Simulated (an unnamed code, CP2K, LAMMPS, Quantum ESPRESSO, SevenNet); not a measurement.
# Bulk modulus of amorphous 32Ga2O3-68GeO2 (mol %) (69 atoms) across programs

How stiff is amorphous 32Ga2O3-68GeO2 (mol %) (69 atoms) under an even change of volume, and do other programs and learned potentials give the same pressure and slope as plane waves?

The results are calculated values.

## 1. The cell

The cell holds 69 atoms (12 Ga, 13 Ge and 44 O), with edges of 9.97, 9.97 and 9.97 Å. Recipe: 69 atoms (12 Fe, 13 Ge, 44 O) placed at random at 3.95 g/cm³, melted at 5000 K for 10 ps at fixed volume with the Morse and Coulomb pair potential with partial charges (Pedone, Malavasi, Menziani, Cormack and Segre, J. Phys. Chem. B 110, 11780 (2006)). Quenched from 5000 K to 300 K at 20 K/ps and fixed volume, held 5 ps, then minimised at fixed cell. Then Fe was replaced by Ga and the cell scaled by 1.006 (the potential has no terms for the new elements, so the cell is a start for a DFT relaxation). Then the atoms were relaxed with SevenNet 0 in the fixed cell. Then the atoms were relaxed with CP2K double zeta, PBE.

Bonds by pair of elements; cutoffs follow the first minimum of g(r), held within bounds set by covalent radii, and pairs that aren't listed don't count as bonded:

```tsv
pair A-B	cutoff (Å)	bonds	mean length (Å)	spread (Å)	shortest (Å)	B about A	A about B
O-Ge	2.27	53	1.80	0.065	1.70	1.21	4.08
O-Ga	2.5	57	1.97	0.14	1.80	1.29	4.75
```

## 2. The reference input

Quantum ESPRESSO 7.5: Kohn-Sham DFT, PBE, SSSP efficiency 1.3.0 pseudopotentials, plane waves. Its input, pw.in, for the unchanged cell:

```
&control
  calculation = 'scf'
  pseudo_dir = './pseudo'
  outdir = './tmp'
  disk_io = 'none'
  tprnfor = .true.
  tstress = .true.
/
&system
  ibrav = 0
  nat = 69
  ntyp = 3
  ecutwfc = 70
  ecutrho = 560
  nosym = .true.
  occupations = 'smearing'
  smearing = 'fd'
  degauss = 0.003675
/
&electrons
  conv_thr = 3.5e-07
  electron_maxstep = 100
  mixing_beta = 0.4
  mixing_mode = 'plain'
  diagonalization = 'david'
/
ATOMIC_SPECIES
Ga 69.723 Ga.upf
Ge 72.630 Ge.upf
O 15.999 O.upf
CELL_PARAMETERS angstrom
9.97147 0.00000 0.00000
0.00000 9.97147 0.00000
0.00000 0.00000 9.97147
ATOMIC_POSITIONS crystal
Ga 0.36167 0.19115 0.99114
Ga 0.65305 0.01146 0.53586
Ga 0.52346 0.43675 0.89760
Ga 0.65755 0.15928 0.80344
[... 63 atom lines left out ...]
O 0.12622 0.79419 0.20138
O 0.78716 0.41318 0.23313
K_POINTS gamma
```

```console
$ OMP_NUM_THREADS=1 mpirun -np 4 pw.x -in pw.in > output.txt
```

Run time: 5.8 min. Hardware: 4 MPI ranks of Arm Neoverse V2, shared host; peak memory 3.6 GiB.

It converged with an r.m.s. force component of 0.071 eV/Å and a pressure of -2.5 GPa.

## 3. The levels

Every level solves the same cells as single points. CPU time is summed over a level's finished runs, on a host shared with the other runs, so it is rough; the force column is the median over cells of the r.m.s. difference of force components from the reference.

| level | basis or training data | k-points | runs finished | CPU time | peak memory (GiB) | force difference (meV/Å) |
| --- | --- | --- | --- | --- | --- | --- |
| QE, PBE | plane waves, SSSP efficiency, 70/560 Ry | Γ | 5 of 5 | 1.7 h | 3.9 | reference |
| SevenNet 0 | trained on PBE(+U) plane-wave data | - | 5 of 5 | - | - | 62 |

The reference's own r.m.s. force component runs from 68 to 77 meV/Å over these cells.

## 4. Pressure against volume

The cell is scaled evenly, and at each volume CP2K double zeta, PBE relaxes the atoms again before the single points. The unchanged volume is 14.369 Å³ an atom. Pressures in GPa:

```tsv
level	-6 %	-3 %	0	+3 %	+6 %
QE, PBE	0.53	-1.57	-2.47	-3.14	-4.47
SevenNet 0	0.55	-1.54	-2.42	-3.08	-4.43
```

Energy less that of the unchanged cell at the same level, in meV an atom:

```tsv
level	-6 %	-3 %	+3 %	+6 %
QE, PBE	0.08	-1.82	3.49	10.59
SevenNet 0	-1.55	-2.76	4.49	12.07
```

## 5. Moduli

From the three volumes nearest the unchanged one: B from the slope of pressure against ln V and from the curvature of the energy, the pressure that the slope of the energy implies, and the volume change at which the printed pressure crosses zero (a dash if it doesn't within the range).

```tsv
level	B from pressures (GPa)	B from energies (GPa)	printed pressure (GPa)	pressure from energies (GPa)	zero pressure at (%)
QE, PBE	26.2	20.7	-2.47	-0.99	-5.3
SevenNet 0	25.8	21.4	-2.42	-1.35	-5.2
```

As a check by hand on the reference: from -3 to +3 % the pressure falls by 1.57 GPa while ln V grows by 0.0600, a ratio of 26.2 GPa.

Gap between the highest filled and the lowest empty level on the runs' k-points, in eV:

```tsv
level	-6 %	-3 %	0	+3 %	+6 %
QE, PBE	1.83	1.76	1.59	1.65	1.60
```

## 6. Outcome

The plane-wave reference (PBE) gives a bulk modulus of 26.2 GPa from its pressures, at a volume where its pressure is -2.47 GPa; that pressure crosses zero at -5.3 %. Learned potentials: SevenNet 0 25.8 GPa (-2 %); its pressure lies +0.06 GPa from the reference's. Moduli from the energies run from 21 to 21 GPa and part from those from pressures by as much as -21 % (QE, PBE); they rest on small differences of energy, and for levels other than CP2K double zeta, PBE they hold the work of leftover forces.

Printed pressure and the slope of the energy part noticeably for QE, PBE and SevenNet 0; the atoms move along a path that isn't these levels' own, so their forces do work along it, and an error in the stress can't be told from that. The reference's gap changes unevenly as the cell grows, from 1.83 eV at -6 % to 1.60 eV at +6 %.

**Limits.** The atoms follow CP2K double zeta, PBE, not each level's own minimum, so these moduli only approach relaxed ones and hang on that choice. Three points at finite strain give rough moduli, at the given volume rather than at zero pressure. Pressures at a fixed plane-wave cutoff or in a small atom-centred basis hold some basis error. The quench rate of 20 K/ps is many orders above laboratory rates, so the cell is likely richer in defects and strain than a real sample. The reference samples only Γ, in a cell whose shortest periodic width is 10 Å. The reference isn't exact: its cutoffs and mesh weren't converged further here. Spin–orbit coupling is left out. Where levels are smeared, the DFT runs use Fermi–Dirac occupations at 580 K (0.05 eV), and energies are free energies.

[Logs are printed without paths, hosts, clocks, repeated set-up lines and the standing remarks that a program may print on its own settings, such as how far it seeks lower states.]

[Hosts, paths, dates, database ids (printed as entryN), source tags and the programs' standing remarks are cut or masked in the printed files.]
